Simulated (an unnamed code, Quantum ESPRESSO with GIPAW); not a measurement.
# Solid-state NMR of KI by GIPAW

Aim: the magnetic shielding of every site in KI.

Program: Quantum ESPRESSO with GIPAW 8.0dev (patched build). Level of theory: DFT, LDA, plane-wave PAW (pslibrary 1.0.0 recipes), scalar-relativistic, GIPAW; a patched development version of the program. Results are calculated unless marked as measured.

## (1) The starting structure

Symmetry: Pm-3m, No. 221, cubic system. The conventional cell has a = 4.291 Å, b = 4.291 Å, c = 4.291 Å, α = 90.00°, β = 90.00°, γ = 90.00°. Nearest to I lie 8 K at 3.72 Å. Nearest to K lie 8 I at 3.72 Å. Farther neighbours and most contacts between anions are not listed.

As a file:

```cif
data_structure
_symmetry_space_group_name_H-M 'P 1'
_symmetry_Int_Tables_number 1
_cell_length_a 4.2912
_cell_length_b 4.2912
_cell_length_c 4.2912
_cell_angle_alpha 90.000
_cell_angle_beta 90.000
_cell_angle_gamma 90.000
_cell_volume 79.02
loop_
_atom_site_label
_atom_site_type_symbol
_atom_site_fract_x
_atom_site_fract_y
_atom_site_fract_z
_atom_site_occupancy
I1 I 0.50000 0.50000 0.50000 1
K2 K 0.00000 0.00000 0.00000 1
```

The cell is a computed entry of the Materials Project; it need not be the form that is stable at ambient conditions.

A relaxation of the atoms beforehand (unnamed code) moved none by more than 0.003 Å.

## (2) Ground state

GIPAW is a response on top of the ground state, so the wavefunctions come first. Their errors pass straight into the induced current, hence the tight threshold. No empty states are asked for: the response is solved without them. The mesh has a spacing of 0.25 Å⁻¹ at most. The PAW files were made with ld1.x from the pslibrary 1.0.0 recipes, with GIPAW reconstruction switched on.

File scf.in:

```
&control
  calculation = 'scf'
  prefix = 'x'
  outdir = './tmp/'
  pseudo_dir = './'
/
&system
  ibrav = 0
  nat = 2
  ntyp = 2
  ecutwfc = 55
  ecutrho = 330
  nbnd = 8
/
&electrons
  conv_thr = 1.0d-10
  mixing_beta = 0.7
  electron_maxstep = 100
/
ATOMIC_SPECIES
  I 126.904 I.lda-n-kjpaw_psl.1.0.0-gipaw.UPF
  K 39.098 K.lda-spn-kjpaw_psl.1.0.0-gipaw.UPF
CELL_PARAMETERS angstrom
  4.29119666 0.00000000 0.00000000
  0.00000000 4.29119666 0.00000000
  0.00000000 0.00000000 4.29119666
ATOMIC_POSITIONS crystal
  I 0.50000000 0.50000000 0.50000000
  K 0.00000000 0.00000000 0.00000000
K_POINTS automatic
  6 6 6 1 1 1
```

Run with:

```
$ mpirun -np 2 pw.x -nk 2 -in scf.in > scf.out
```

Output:

```text
[...]
as large as its charge; the limit is 4.5
     Functions over the limit replaced by smooth ones with the moment of the charge, as mend_augmentation asks: 1
     This moves results (see INPUT_PW). Waves and levels in the save fit builds from 8.0dev_s219 on
     using ibrav=0 with symmetry is DISCOURAGED, use correct ibrav instead

     bravais-lattice index     =            0
     lattice parameter (alat)  =       8.1092  a.u.
     unit-cell volume          =     533.2512 (a.u.)^3
     number of atoms/cell      =            2
     number of atomic types    =            2
     number of electrons       =        16.00
     number of Kohn-Sham states=            8
     kinetic-energy cutoff     =      55.0000  Ry
     charge density cutoff     =     330.0000  Ry
     scf convergence threshold =      1.0E-10
     mixing beta               =       0.7000
     number of iterations used =            8  plain     mixing
     Exchange-correlation= SLA-PZ-NOGX-NOGC
                           (   1   1   0   0   0   0   0)
[...]
I                 7.00   126.90400     I ( 1.00)
     K                 9.00    39.09800     K ( 1.00)

     48 Sym. Ops., with inversion, found
[...]
number of k points=    10
[...]
Dense  grid:    54171 G-vectors     FFT dimensions: (  48,  48,  48)

     Smooth grid:    29423 G-vectors     FFT dimensions: (  40,  40,  40)

     Initial potential from superposition of free atoms

     starting charge      15.9843, renormalised to      16.0000
     Starting wfcs are   12 randomized atomic wfcs

     Self-consistent Calculation

     iteration #  1     ecut=    55.00 Ry     beta= 0.70
     Davidson diagonalization with overlap
     ethr =  1.00E-02,  avg # of iterations =  1.0

     Threshold (ethr) on eigenvalues was too large:
     Diagonalizing with lowered threshold

     Davidson diagonalization with overlap
     ethr =  2.00E-04,  avg # of iterations =  2.9

     total energy              =    -477.33132223 Ry
     estimated scf accuracy    <       0.02449358 Ry

     iteration #  2     ecut=    55.00 Ry     beta= 0.70
     Davidson diagonalization with overlap
     ethr =  1.53E-04,  avg # of iterations =  2.8

     total energy              =    -477.33862818 Ry
     estimated scf accuracy    <       0.00425897 Ry

     iteration #  3     ecut=    55.00 Ry     beta= 0.70
[...]
total energy              =    -477.33943553 Ry
     estimated scf accuracy    <       0.00010222 Ry

[...]
total energy              =    -477.33948552 Ry
[...]
iteration # 10     ecut=    55.00 Ry     beta= 0.70
     Davidson diagonalization with overlap
     ethr =  1.58E-11,  avg # of iterations =  1.4

     total energy              =    -477.33948552 Ry
     estimated scf accuracy    <          9.7E-10 Ry

     iteration # 11     ecut=    55.00 Ry     beta= 0.70
     Davidson diagonalization with overlap
     ethr =  6.06E-12,  avg # of iterations =  2.1

     End of self-consistent calculation
     [one-electron energies left out]

!    total energy              =    -477.33948552 Ry
     total all-electron energy =    -15422.780593 Ry
     estimated scf accuracy    <          1.3E-11 Ry

     The total energy is the sum of the following terms:
     one-electron contribution =     -22.30243687 Ry
     hartree contribution      =      17.07909640 Ry
     xc contribution           =     -26.97027881 Ry
     ewald contribution        =     -57.94571482 Ry
     one-center paw contrib.   =    -387.20015141 Ry

     convergence has been achieved in  11 iterations
[...]
JOB DONE.
```

Wall time 13 s (2 MPI ranks of AMD EPYC 7R43, shared host); peak memory 0.3 GiB; 26 s of CPU time.

It converged in 11 cycles to an estimated accuracy of 1e-11 Ry, on 10 irreducible k-points.

## (3) Magnetic response

The job finds the current that a weak uniform field induces (applied as a long wave, q_gipaw) and the field that this current makes at each nucleus. On atoms with p or d valence electrons much of the paramagnetic part arises close to the nucleus, where the PAW partial waves rebuild the true states. pawproj makes the reconstruction use the PAW data sets' own projectors.

File nmr.in:

```
&inputgipaw
  job = 'nmr'
  prefix = 'x'
  tmp_dir = './tmp/'
  restart_mode = 'from_scratch'
  verbosity = 'low'
  q_gipaw = 0.01
  spline_ps = .true.
  conv_threshold = 1.0d-14
  use_nmr_macroscopic_shape = .true.
  pawproj(1) = .true.
  pawproj(2) = .true.
/
```

Run with:

```
$ mpirun -np 2 gipaw.x -nk 2 -in nmr.in > nmr.out
```

Output:

```text
[banner, memory and clock lines left out]
[a note of our patched build left out]

     Parallelizing q-star over 1 images

     IMPORTANT: XC functional enforced from input :
     Exchange-correlation= PZ
                           (   1   1   0   0   0   0   0)
     Any further DFT definition will be discarded
     Please, verify this is what you really want

     In I.lda-n-kjpaw_psl.1.0.0-gipaw.UPF the largest augmentation function (projectors 1 and 4, L = 1) is 9.0 times
     as large as its charge; the limit is 4.5
     Functions over the limit replaced by smooth ones with the moment of the charge, as in the saved run: 1
[...]
projs nearly linearly dependent: l=0  n1,n2= 1, 2  s=  0.99585942
[...]
alpha_pv=     57.6644 eV

     spline_ps is .false., expect some extrapolation errors

     q-space interpolation up to    66.00 Rydberg

     GIPAW job: nmr
     NMR macroscopic correction: yes
             0.6667          0.0000          0.0000
             0.0000          0.6667          0.0000
             0.0000          0.0000          0.6667
[...]
Computing the magnetic susceptibility     isolve=0    ethr=  0.1000E-13
     Starting from scratch
     k-point #    1 of     5      pool #  1    cpu time:       3.2
[...]
End of magnetic susceptibility calculation

     f-sum rule (1st term):
           -17.2290          0.0000          0.0000
             0.0000        -17.2290          0.0000
             0.0000          0.0000        -17.2290

     f-sum rule (2nd term):
            -0.0910          0.0000          0.0000
             0.0000         -0.0910          0.0000
             0.0000          0.0000         -0.0910

     f-sum rule (should be   -17.3323):
           -17.3200          0.0000          0.0000
             0.0000        -17.3200          0.0000
             0.0000          0.0000        -17.3200

[... susceptibilities left out ...]
     Contributions to the NMR chemical shifts: -------------------------------

     Macroscopic shape contribution in ppm:                    8.02
             8.0244         -0.0000         -0.0000
            -0.0000          8.0244         -0.0000
            -0.0000         -0.0000          8.0244

     Core contribution in ppm:

     Atom  1  I   pos: (  0.500000  0.500000  0.500000)  core sigma:        5693.82
     Atom  2  K   pos: (  0.000000  0.000000  0.000000)  core sigma:        1190.95

     Bare contribution in ppm:

     Atom  1  I   pos: (  0.500000  0.500000  0.500000)  bare sigma:          49.61
[...]
Atom  2  K   pos: (  0.000000  0.000000  0.000000)  bare sigma:         115.77
[...]
Diamagnetic contribution in ppm:

     Atom  1  I   pos: (  0.500000  0.500000  0.500000)  dia sigma:          -2.26
[...]
Atom  2  K   pos: (  0.000000  0.000000  0.000000)  dia sigma:          -2.75
[...]
Paramagnetic contribution in ppm:

     Atom  1  I   pos: (  0.500000  0.500000  0.500000)  para sigma:       -2351.45
[...]
Atom  2  K   pos: (  0.000000  0.000000  0.000000)  para sigma:        -252.70
[...]
Paramagnetic US occ-occ contribution in ppm:

     Atom  1  I   pos: (  0.500000  0.500000  0.500000)  para_oo sigma:           3.47
[...]
Atom  2  K   pos: (  0.000000  0.000000  0.000000)  para_oo sigma:           0.14
[...]
Paramagnetic US L_R Q_R contribution in ppm:

     Atom  1  I   pos: (  0.500000  0.500000  0.500000)  para_lq sigma:         882.27
[...]
Atom  2  K   pos: (  0.000000  0.000000  0.000000)  para_lq sigma:         106.90
[...]
Total NMR chemical shifts in ppm: ---------------------------------------
     (adopting the Simpson convention for anisotropy and asymmetry)-----------

     Atom  1  I   pos: (  0.500000  0.500000  0.500000)  Total sigma:        4283.49
          4283.4899         -0.0000          0.0000
            -0.0000       4283.4899          0.0000
            -0.0000         -0.0000       4283.4899

     I       1    anisotropy:      0.00    eta:    0.0000
[...]
Atom  2  K   pos: (  0.000000  0.000000  0.000000)  Total sigma:        1166.33
          1166.3337         -0.0000         -0.0000
            -0.0000       1166.3337         -0.0000
             0.0000         -0.0000       1166.3337

     K       2    anisotropy:      0.00    eta:    0.0000
[...]
```

Elapsed: 42 s, on 2 MPI ranks; peak memory 0.27 GiB; 83 s of CPU time.

The f-sum rule is met to 0.012 of 17.3 (0.07 %). Converged shieldings require that this miss be small, but a small miss does not prove them. This build smooths some augmentation functions of the files as it reads them, which, it says, moves results; by how much was not measured here.

From the symmetric part of each tensor, with principal values σ11 ≤ σ22 ≤ σ33: σ_iso is their mean, the span is σ33 − σ11 and the skew 3(σ_iso − σ22)/span. (gipaw.x prints an anisotropy in another convention.)

```
site  atom no.  atoms in cell  σ_iso (ppm)  span (ppm)  skew
   I         1              1         4275           0     -
   K         2              1       1158.3         0.0     -
```

The printed totals hold a macroscopic shape term of 8.0 ppm, which is taken off the shieldings here and below (some reference lines add a sphere's term back, as they say). It is the term of a spherical sample, from the valence susceptibility, a rough estimate, since the susceptibility converges slowly and lacks part of the PAW terms. Differences within the crystal don't depend on it, but shieldings of different compounds can't be compared to better than a few ppm without it.

I and K sit on cubic site symmetry, where the tensor must be isotropic.

How the isotropic values are made up (ppm). The core part is that of the free atom's core; bare is the current of the smooth valence states; the last two are what the PAW spheres add to the diamagnetic and the paramagnetic current:

```
site    core   bare  reconstruction, dia  reconstruction, para
   I  5693.8   49.6                 -2.3               -1465.7
   K  1191.0  115.8                 -2.8                -145.7
```

The quadrupolar nuclei (39K and 127I) sit on sites where the field gradient vanishes by symmetry, so they have no quadrupolar coupling.

## (4) NMR parameters by site

Covalently bonded atoms count as neighbours within 1.18 times the sum of their radii. Otherwise a cation's neighbours lie within 1.2 times its shortest bond (1.3 for large cations, each anion's radius taken off where they differ), and an anion's are the cations that count it.

```
site  atom no.  atoms in cell  surroundings  bonds (Å)  σ_iso (ppm)
   I         1              1   bound to K8      3.716         4275
   K         2              1           KI8      3.716       1158.3
```

## (5) What the settings change

Each row names what was changed: another functional shows how far the paramagnetic term hangs on the exchange-correlation form; another cutoff tests the basis.

Changes of σ_iso (ppm) against the run above (LDA, cutoffs 55 and 330 Ry, mesh 6×6×6, 1.8 min). Times are CPU times of pw.x and gipaw.x together, on 2 MPI ranks of AMD EPYC 7R43, shared host; on a shared host they are rough.

```
                  run  CPU time  f-sum miss       I      K
               PBEsol   1.8 min       0.011  +106.7  +13.4
                  PBE   1.8 min      0.0092  +175.2  +20.7
             Wu-Cohen   1.7 min       0.011  +122.1  +15.8
cutoffs 70 and 420 Ry   2.8 min       0.013    -0.1   +0.7
```

The largest move is +175.2 ppm, on I, from PBE.

## (6) What goes wrong with a poor setting

One more run, with a slip of the kind that is easily made.

scf.in: that of step 2 with these lines changed.

```diff
@@ -15,3 +15,3 @@
 &electrons
-  conv_thr = 1.0d-10
+  conv_thresh = 1.0d-10
   mixing_beta = 0.7
```

Run with:

```
$ mpirun -np 2 pw.x -nk 2 -in scf.in > scf.out
```

Output:

```text
Error in routine  read_namelists:
      bad line in namelist &electrons: "  conv_thresh = 1.0d-10" (error could be in the previous line)

     stopping ...
```

The job ended after 0.82 s (2 MPI ranks; peak memory 0.09 GiB).

The program stopped with an error: Error in routine read_namelists: bad line in namelist &electrons: " conv_thresh = 1.0d-10" (error could be in the previous line). The fault: a misspelt key. 

## (7) Results

| Quantity | Value |
| --- | --- |
| 39K shielding without shape term | 1158.3 ppm |
| 127I shielding without shape term | 4275 ppm |

**Reading.** 39K has one site (KI8), with isotropic shielding 1158.3 ppm (shape term left out). A shift needs a reference, δ = σ_ref − σ, fixed on measured compounds; for 39K of this kind at this level too few were at hand, or they scattered too widely about a line, so none is given. Going to cutoffs 70 and 420 Ry changes no isotropic shielding by more than 0.73 ppm, so the main run is converged in that respect. A finer mesh was not carried through on these files. The largest change with the functional is 175.2 ppm in absolute shielding; part of that drops out once each functional has its own reference line. Spin-orbit coupling is missing, which matters for I. The scalar-relativistic files are used with non-relativistic response operators, which weighs most on the heavy atoms' own shieldings. This build of gipaw.x prints that it is not audited and that its numbers are no references by themselves. It also reports spline_ps as false although the input sets it; why was not traced.

[Banner, clock, file and message-heading lines were taken out of the pw.x and gipaw.x logs.]

[Logs are printed without paths, hosts, clocks, repeated set-up lines and the standing remarks that a program may print on its own settings, such as how far it seeks lower states.]

[Hosts, paths, dates, database ids (printed as entryN), source tags and the programs' standing remarks are cut or masked in the printed files.]

[Where no reference line passes its bar on scatter, no shift is given, so a measured shift of this compound may stand uncompared.]
